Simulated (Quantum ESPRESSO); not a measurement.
Records of electronic-structure calculations.

```json
{"subject": "NaFeAs: where do free moments turn?", "lattice_ang": [[3.8768, 0.0, 0.0], [0.0, 3.8768, 0.0], [0.0, 0.0, 7.3222]], "atoms": [["Na", 0.0, 0.5, 0.3572], ["Na", 0.5, 0.0, 0.6428], ["Fe", 0.0, 0.0, 0.0], ["Fe", 0.5, 0.5, 0.0], ["As", 0.5, 0.0, 0.2137], ["As", 0.0, 0.5, 0.7863]], "method": "LDA; plane waves with GBRV 1.5 LDA potentials, no spin-orbit coupling (and 1 further level or step)", "program": "Quantum ESPRESSO 7.5", "settings_of_one_run": "GBRV 1.5 LDA, cutoff 462.59 eV, 5×5×3 k-mesh, 80 bands, fermi-dirac occupations, smearing width 0.1 eV, SCF threshold 6.00e-8, starting moments 0 0 2.8 2.8 0 0 μB", "cost": "5 runs, 31 min in all on 3 MPI ranks of Intel Xeon at 2.80GHz (Skylake/Cascade Lake), shared host (the runs of this entry)", "notes": "Without spin–orbit coupling only the angles between moments matter. The cell holds only so many moments, so longer spirals cannot form in it.", "results": {"lowest_start": "collinear alternating and random 1", "its_final_state": "antiferromagnetic", "its_moments": "2.12 μB", "its_net_moment": "0 μB a cell"}}
```

[Logs and program files are shortened in this print: banners, set-up blocks, solver, clock and traceback lines can be left out without a mark of their own.]

[Logs are printed without paths, hosts, clocks, repeated set-up lines and the standing remarks that a program may print on its own settings, such as how far it seeks lower states.]

[Hosts, paths, dates, database ids (printed as entryN), source tags and the programs' standing remarks are cut or masked in the printed files.]

[Where a cell is said to come from a database of computed structures, the database is the Materials Project.]
